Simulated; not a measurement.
# H_Cl in AgCl (Fm-3m): charge-transition levels and formation energies

Wanted: the transition levels of a hydrogen on a lattice site in AgCl (Fm-3m), from a cell of 54 host atoms with 1 Cl taken out and 1 H put in.

Program: an electronic-structure code. Level of theory: place-levels on r2SCAN runs: charge-transition levels and formation energies with image-charge correction and potential alignment at the atomic sites; PAW set soft_1. Results are calculated unless marked as measured.

### Step 1. The structure

The cell holds 54 atoms: 27 Ag, 26 Cl and 1 H. Its edges and angles: a = 11.763 Å, b = 11.763 Å, c = 11.763 Å, α = 60.0°, β = 60.0°, γ = 60.0°. It derives from AgCl (space group Fm-3m). Nearest the centre at fractional (0.500, 0.500, 0.500): H28 at 0.00 Å, Ag51 at 2.77 Å, Ag47 at 2.77 Å, Ag35 at 2.77 Å, Ag45 at 2.77 Å, Ag29 at 2.77 Å, Ag33 at 2.77 Å, Cl10 at 3.92 Å.

As a file:

```xyz
54
Lattice="0.0000 8.3180 8.3180 8.3180 0.0000 8.3180 8.3180 8.3180 0.0000" Properties=species:S:1:pos:R:3 pbc="T T T"
Ag    0.0000    0.0000    0.0000
Cl    2.7727    2.7727    2.7727
Ag    2.7727    2.7727    0.0000
Cl    5.5453    5.5453    2.7727
Ag    5.5453    5.5453    0.0000
Cl    8.3180    8.3180    2.7727
Ag    2.7727    0.0000    2.7727
Cl    5.5453    2.7727    5.5453
Ag    5.5453    2.7727    2.7727
Cl    8.3180    5.5453    5.5453
Ag    8.3180    5.5453    2.7727
Cl   11.0907    8.3180    5.5453
Ag    5.5453    0.0000    5.5453
Cl    8.3180    2.7727    8.3180
Ag    8.3180    2.7727    5.5453
Cl   11.0907    5.5453    8.3180
Ag   11.0907    5.5453    5.5453
Cl   13.8633    8.3180    8.3180
Ag    0.0000    2.7727    2.7727
Cl    2.7727    5.5453    5.5453
Ag    2.7727    5.5453    2.7727
Cl    5.5453    8.3180    5.5453
Ag    5.5453    8.3180    2.7727
Cl    8.3180   11.0907    5.5453
Ag    2.7727    2.7727    5.5453
Cl    5.5453    5.5453    8.3180
Ag    5.5453    5.5453    5.5453
H     8.3180    8.3180    8.3180
Ag    8.3180    8.3180    5.5453
Cl   11.0907   11.0907    8.3180
Ag    5.5453    2.7727    8.3180
Cl    8.3180    5.5453   11.0907
Ag    8.3180    5.5453    8.3180
Cl   11.0907    8.3180   11.0907
Ag   11.0907    8.3180    8.3180
Cl   13.8633   11.0907   11.0907
Ag    0.0000    5.5453    5.5453
Cl    2.7727    8.3180    8.3180
Ag    2.7727    8.3180    5.5453
Cl    5.5453   11.0907    8.3180
Ag    5.5453   11.0907    5.5453
Cl    8.3180   13.8633    8.3180
Ag    2.7727    5.5453    8.3180
Cl    5.5453    8.3180   11.0907
Ag    5.5453    8.3180    8.3180
Cl    8.3180   11.0907   11.0907
Ag    8.3180   11.0907    8.3180
Cl   11.0907   13.8633   11.0907
Ag    5.5453    5.5453   11.0907
Cl    8.3180    8.3180   13.8633
Ag    8.3180    8.3180   11.0907
Cl   11.0907   11.0907   13.8633
Ag   11.0907   11.0907   11.0907
Cl   13.8633   13.8633   13.8633
```

Screening for the image-charge correction: ε∞ = 5.33, ε0 = 16.41, computed on the host (DFPT, PBEsol, on the r2SCAN cell), and a cell off the functional's own equilibrium shifts the ionic part.

The cell's shortest repeat is 11.8 Å.

### Step 2. Charge states

Levels follow from differences of total energies between charge states, each relaxed by itself.

Each atom starts 0.05 Å or so off its site in a random direction: a symmetric start keeps its symmetry, and would miss off-centre moves and Jahn–Teller distortions. Forces are taken at one point at (¼, ¼, ¼). The cell holds 1 electron more than the neutral one, with a uniform background that keeps it neutral on the whole. The electron count is odd, so at least one spin is unpaired; this run locks the moment at 1 μB.

The sampling was tested on the host first: at the k-points planned (1x1x1 shifted 0.25 0.25 0.25) its energy lies 0.012 eV an atom from the dense-mesh value, under the bound of 0.02 eV set for this test; that bounds the host's error, not the defect's.

One of the inputs; charge, spin and start change from state to state.

Contents of qm1_M1.relax/input.yaml:

```yaml
crystal:
  lattice:
    - [0.0, 2.772663, 2.772663]
    - [2.772663, 0.0, 2.772663]
    - [2.772663, 2.772663, 0.0]
  atoms:
    - { symbol: Ag, position: [0.0, 0.0, 0.0] }
    - { symbol: Cl, position: [0.5, 0.5, 0.5] }
  supercell: [3, 3, 3]
  defects: [{ substitution: { at: 27, symbol: H } }]
total_charge: -1
basis:
  ecutwfc: 500
  xc_grid: 2
hamiltonian:
  xc: r2scan
  pseudopotentials: { kind: paw, paw: { folder: soft_1 } }
kpoints:
  mp_grid: { grid: [1, 1, 1], shift: [0.25, 0.25, 0.25] }
magnetization:
  spin_polarized: true
  initial_magnetization: 1
  spin_locking: { lock_magnetization: hard }
scf:
  occupations: { method: fixed }
  max_iter: 60
output:
  forces: true
  charged_corrections: { epsilon: 5.33, static_epsilon: 16.41 }
relax:
  f_tol: 0.02
  max_steps: 80
  random_displacement: { amplitude: 0.05, seed: 8268 }
checkpoint:
  write: "../qm1_M1.relax.run"
  compress: false
  write_wavefunctions: true
  write_every: 100000
```

Started as:

```console
dft run input.yaml --threads 4 --pin off --max-ram 15073MiB --backend cpu --events-out ev --progress --plain --runs-dir out
```

Defect states can disperse in a cell of this size, so the energy is taken again at a 2×2×2 shifted mesh, on the relaxed structure.

The run of this state that the levels use, under r2SCAN:

Contents of qm1_M1.point/input.yaml:

```yaml
crystal:
  checkpoint: "../qm1_M1.relax.run"
  host: checkpoint
total_charge: -1
basis:
  ecutwfc: 500
  xc_grid: 2
hamiltonian:
  xc: r2scan
  pseudopotentials: { kind: paw, paw: { folder: soft_1 } }
kpoints:
  mp_grid: { grid: [2, 2, 2], shift: [0.5, 0.5, 0.5] }
magnetization:
  spin_polarized: true
  initial_magnetization: 1
  spin_locking: { lock_magnetization: hard }
scf:
  occupations: { method: fermi_dirac, width: 0.01 }
  max_iter: 60
output:
  forces: true
  eigenvalues: true
  charged_corrections:
    epsilon: 5.33
    static_epsilon: 16.41
    defect_position: [0.5, 0.5, 0.5]
  eigenstates: { localisation: true }
  populations: true
  efg: {}
  band_densities: [{ bands: [v1, v1] }, { bands: [c1, c1] }]
  write_density: true
  write_potential: true
  volumetric_format: npy
checkpoint:
  read: "../qm1_M1.relax.run"
  write: "../qm1_M1.point.run"
  compress: false
  write_wavefunctions: false
  write_every: 100000
```

Relaxations under r2SCAN at one point at (¼, ¼, ¼); times on 4 threads of Intel Xeon 6975P-C (Granite Rapids), shared host:

```csv
charge,moment (μB),occupations,outcome,steps,largest displacement against the far atoms (Å),time
−1,1,fixed,converged,27,1.29,17 min
0,0,fixed,converged,20,1.18,5.4 min
+1,1,fixed,converged,24,1.20,36 min
```

Single points under r2SCAN at a 2×2×2 shifted mesh; times on 4 threads of Intel Xeon 6975P-C (Granite Rapids), shared host:

```csv
charge,moment (μB),occupations,outcome,time
−1,1,fermi-dirac,converged,4.6 min
0,0,fermi-dirac,converged,98 s
+1,1,fermi-dirac,converged,5 min
```

Distances (Å) from H28 to the nearest atoms after relaxation with r2SCAN:

```csv
charge,moment (μB),1.,2.,3.,4.,5.,6.
−1,1,Ag 1.87,Ag 1.87,Ag 1.90,Ag 2.10,Cl 2.88,Cl 3.34
0,0,Ag 1.85,Ag 1.85,Ag 1.92,Ag 1.92,Ag 3.19,Ag 3.20
+1,1,Ag 1.86,Ag 1.86,Ag 1.92,Ag 1.92,Ag 3.24,Ag 3.25
```

### Step 3. Levels against the band edges, r2SCAN

A charged cell interacts with its images and the background, and its potential has another zero than the host's. place-levels removes the first by a point-charge model, screened by the static dielectric constant since the ions have relaxed around the charge, and the second by comparing potentials at atoms far from the defect.

The host is a run of the defect-free crystal in the same cutoffs, grids and k-points, so that basis and sampling errors cancel in part in the differences. The host is run in a cell of 2 atoms on a matching mesh. Its band edges are searched through the zone by a band path, so the gap is smaller than, or equal to, that on the mesh. Chemical potentials are energies per atom of Cl (Cl2 molecule) and H (H2 molecule), run with the same functional and cutoff.

Contents of levels.point.yaml:

```yaml
host:
  run: host.point.run
states: [qm1_M1.point.run, q0.point.run, qp1_M1.point.run]
geometry_from:
  qm1_M1.point.run: qm1_M1.relax.run
  q0.point.run: q0.relax.run
  qp1_M1.point.run: qp1_M1.relax.run
chemical_potentials:
  Cl:
    energy: -1083.515636
    dataset: "<sha256 of the dataset>"
  H:
    energy: -15.945394
    dataset: "<sha256 of the dataset>"
epsilon: 5.33
static_epsilon: 16.41
vertical:
  - { from: qm1_M1.point.run, to: qm1_M1.point_neutral.run }
  - { from: qp1_M1.point.run, to: qp1_M1.point_neutral.run }
```

Started as:

```console
dft place-levels levels.point.yaml -- --threads 4 --pin off --max-ram 15073MiB
```

Numbers of over 12 decimals in the logs are rounded to 6 here.

Output:

```text
[... repeated set-up lines and file paths are left out, and long positions are rounded to six places ...]
(+1/0) 0.000 eV above the valence edge (-0.151 eV without the band-filling correction), 1.472 eV under the conduction edge
(0/-1) 1.853 eV above the valence edge (+2.096 eV without the band-filling correction), in the conduction band
formation energy of charge +1: +1.860 eV with the Fermi level at the valence edge
formation energy of charge 0: +1.860 eV with the Fermi level at the valence edge
formation energy of charge -1: +3.713 eV with the Fermi level at the valence edge
vertical -1 to 0: no energy, since no alignment is typed
  the change from vertical[0].from (qm1_M1.point.run) to vertical[0].to (qm1_M1.point_neutral.run): by its potential at epsilon 5.33 it stands at 0.504 0.540 0.506, with an rms radius of about 2.3 Å (1.2 1.5 1.2 Å across the planes of the cell's vectors); [...]
vertical +1 to 0: no energy, since no alignment is typed
  the change from vertical[1].from (qp1_M1.point.run) to vertical[1].to (qp1_M1.point_neutral.run): by its potential at epsilon 5.33 it stands at 0.495 0.799 0.194, with an rms radius of about 7.6 Å (4.5 4.3 4.3 Å across the planes of the cell's vectors); [...]
  edges by r2scan, gap 1.472 eV; the host is sampled to repeats of 23.53 Å
  the defect's cells are sampled to repeats of 23.53 Å, like sampling
  charge +1: -233535.8520 eV with its correction of -0.132 eV, at epsilon 16.41, aligned at sites: -0.2533 eV, mean over 21 atomic sites at or beyond 5.88 Å from the defect at [0.5000, 0.5000, 0.5000], with -0.000000 for the charge's moments and without [...]
  states[2] (qp1_M1.point.run): levels filled in part (TS 0.010 eV): its energy is of no whole electron's
  charge 0: +0.000 eV for its dipole among its images, +0.000 omitted
  charge -1: -233518.4143 eV with its correction of +0.256 eV, at epsilon 16.41, aligned at sites: -0.1347 eV, mean over 21 atomic sites at or beyond 5.88 Å from the defect at [0.5000, 0.5000, 0.5000], with -0.000000 for the charge's moments and without [...]
  of states[2] (qp1_M1.point.run): it parts from the run at its places by a charge that spreads by about 4.5 Å along one vector (1.7 Å or more is wide), by its potential at epsilon 5.33, taken for that of held ions (one typed too small widens it), where the [...]
  of states[1] (q0.point.run): its alignment with the host at atomic sites is doubtful: the cell is too small to show whether the defect's potential has decayed: take a larger one
  of states[0] (qm1_M1.point.run): a band-filling correction moves a carrier to the host's band edge, which changes its energy by -0.243 eV; [...]
  of vertical[0].from (qm1_M1.point.run): stability_check_not_made
  vertical[1].from (qp1_M1.point.run): levels filled in part (TS 0.010 eV): its energy is of no whole electron's
  of vertical[1].from (qp1_M1.point.run): stability_check_not_made; [...]
```

The job ended after 0.3 s (4 threads of Intel Xeon 6975P-C (Granite Rapids), shared host).

Levels between the charges placed, in eV above the valence top:

```csv
,gap (eV),(+1/0),(0/−1)
r2SCAN,1.47,0.00,1.85
```

Corrections by state:

```csv
charge,moment (μB),image terms and alignment (eV),band filling (eV),ε used,"over the lowest of its charge, as the program ranks them, band filling apart (eV)"
+1,1.0,-0.132,-0.151,16.41,0.000
0,0.0,0.000,-,-,0.000
−1,1.0,0.256,-0.243,16.41,0.000
```

The charged structures listed were also run neutral, and place-levels reads from each pair, by the potential or the spins, how wide the charge is by which they differ; that can be the carrier of either run.

```csv
charge,rms radius (Å),spread where it is widest against the cell (Å),wide from (Å),reading
+1,7.6,4.50,1.66,wide
−1,2.3,1.55,1.66,narrow
```

The neutral runs of these pairs need not share the spin of the lowest neutral state, and very wide values only mean spread over the cell.

From the program's caveats on the states, each cut to its opening words:

- charge +1 (1 μB): it parts from the run at its places by a charge that spreads by about 4.5 Å along one vector (1.7 Å or more is wide), by its potential at epsilon 5.33, taken [...]
- charge +1 (1 μB): a band-filling correction moves a carrier to the host's band edge, which changes its energy by -0.151 eV
- charge +1 (1 μB), 0, −1 (1 μB): its alignment with the host at atomic sites is doubtful: the cell is too small to show whether the defect's potential has decayed: take a larger one
- charge +1 (1 μB): the far atoms show a dipole or second moment of the defect's charge, for which the correction takes or leaves out 0.258 eV: further moments aren't read, and [...]
- charge +1 (1 μB), −1 (1 μB): flagged: stability check not made
- charge −1 (1 μB): a band-filling correction moves a carrier to the host's band edge, which changes its energy by -0.243 eV

The host's formation energy from the elements is -0.640 eV per atom; it sets how far the chemical potentials can move.

Formation energies (eV), Ag-rich (Δμ(Ag) = 0.00 eV, Δμ(Cl) = -1.28 eV, Δμ(H) = 0.00 eV):

```csv
charge,Fermi level at the valence top,at the conduction bottom
+1,0.58,2.05
0,0.58,0.58
−1,2.43,0.96
```

Formation energies (eV), Cl-rich (Δμ(Cl) = 0.00 eV, Δμ(Ag) = -1.28 eV, Δμ(H) = 0.00 eV):

```csv
charge,Fermi level at the valence top,at the conduction bottom
+1,1.86,3.33
0,1.86,1.86
−1,3.71,2.24
```

### Step 4. The same at the relaxations' own k-points

The relaxations' own energies give the levels at their sampling, for comparison.

Contents of levels.relax_mesh.yaml:

```yaml
host:
  run: host.relax.run
states: [qm1_M1.relax.run, q0.relax.run, qp1_M1.relax.run]
chemical_potentials:
  Cl:
    energy: -1083.515636
    dataset: "<sha256 of the dataset>"
  H:
    energy: -15.945394
    dataset: "<sha256 of the dataset>"
```

Started as:

```console
dft place-levels levels.relax_mesh.yaml -- --threads 4 --pin off --max-ram 15073MiB
```

Output:

```text
[...]
formation energy of charge +1: +1.597 eV with the Fermi level at the valence edge
formation energy of charge 0: +1.597 eV with the Fermi level at the valence edge
formation energy of charge -1: +3.480 eV with the Fermi level at the valence edge
  edges by r2scan, gap 1.467 eV; the host is sampled to repeats of 11.76 Å
[... the lines on each state left out ...]
```

Wall time 0.1 s (4 threads).

Levels between neighbouring charges, in eV above the valence top:

```csv
,gap (eV),(+1/0),(0/−1)
"one point at (¼, ¼, ¼)",1.47,0.00,1.88
a 2×2×2 shifted mesh,1.47,0.00,1.85
```

Going from one point at (¼, ¼, ¼) to a 2×2×2 shifted mesh moves formation energies against the elements by up to 0.26 eV; band-filling terms, which differ between samplings, are in these energies.

### Step 5. What came out

```
gap of the host                                                          : 1.47 eV (r2SCAN)
level (plus 1/0)                                                         : 0.00 eV above the valence top (-0.15 eV above the valence top without the band-filling term)
level (0/minus 1)                                                        : 1.85 eV above the valence top, past the conduction bottom (2.10 eV above the valence top without the band-filling term)
lowest of the charges placed, just above the valence top (0.02 eV)       : 0
lowest of the charges placed, just below the conduction bottom (0.02 eV) : 0
lowest formation energy at mid-gap of the charges run, Ag-rich           : 0.58 eV
lowest formation energy at mid-gap of the charges run, Cl-rich           : 1.86 eV
```

Of the charges placed (−1, 0 and +1), 0 is the lowest from 0.02 eV above the valence top to 0.02 eV below the conduction bottom, a gap of 1.47 eV. States placed: +1 at 1 μB; 0 at 0 μB; −1 at 1 μB. Other spin states or structures, where not listed, weren't placed. The program finds carriers beyond a band edge of the host and adds a band-filling term at charge −1 (-0.24 eV) and +1 (-0.15 eV); steps to such a charge show no bound level, and a defect level inside a band would be read the same way. At charge −1 the atom put in ends up to 1.3 Å from its starting place, so the name tells the start alone and the levels can join different sites. H is taken at its element; compounds, which aren't counted here, bound the chemical potentials and would shift these formation energies. Going from one point at (¼, ¼, ¼) to a 2×2×2 shifted mesh moves formation energies against the elements by up to 0.26 eV; band-filling terms, which differ between samplings, are in these energies. The program doubts the alignment of potentials for at least one state, a sign that the cell is small. Keep in mind: r2SCAN makes the gap too small and tends to spread out bound carriers; where a gas molecule sets a chemical potential or the host's formation energy, its binding is uncorrected; spin–orbit coupling, which can matter with heavy atoms, is left out.

[Logs are printed without paths, hosts, clocks, repeated set-up lines and the standing remarks that a program may print on its own settings, such as how far it seeks lower states.]

[Hosts, paths, dates, database ids (printed as entryN), source tags and the programs' standing remarks are cut or masked in the printed files.]

[Where a table of states has a column of steps, it counts the stored structures, which are thinned; the runs took as many ionic steps or more.]

[A defect's name tells the site on which it was built; relaxed atoms can leave that site.]

[For some hosts the program warned that the k-mesh of the response run may be too coarse for force constants and the static dielectric constant; such warnings are not shown here.]
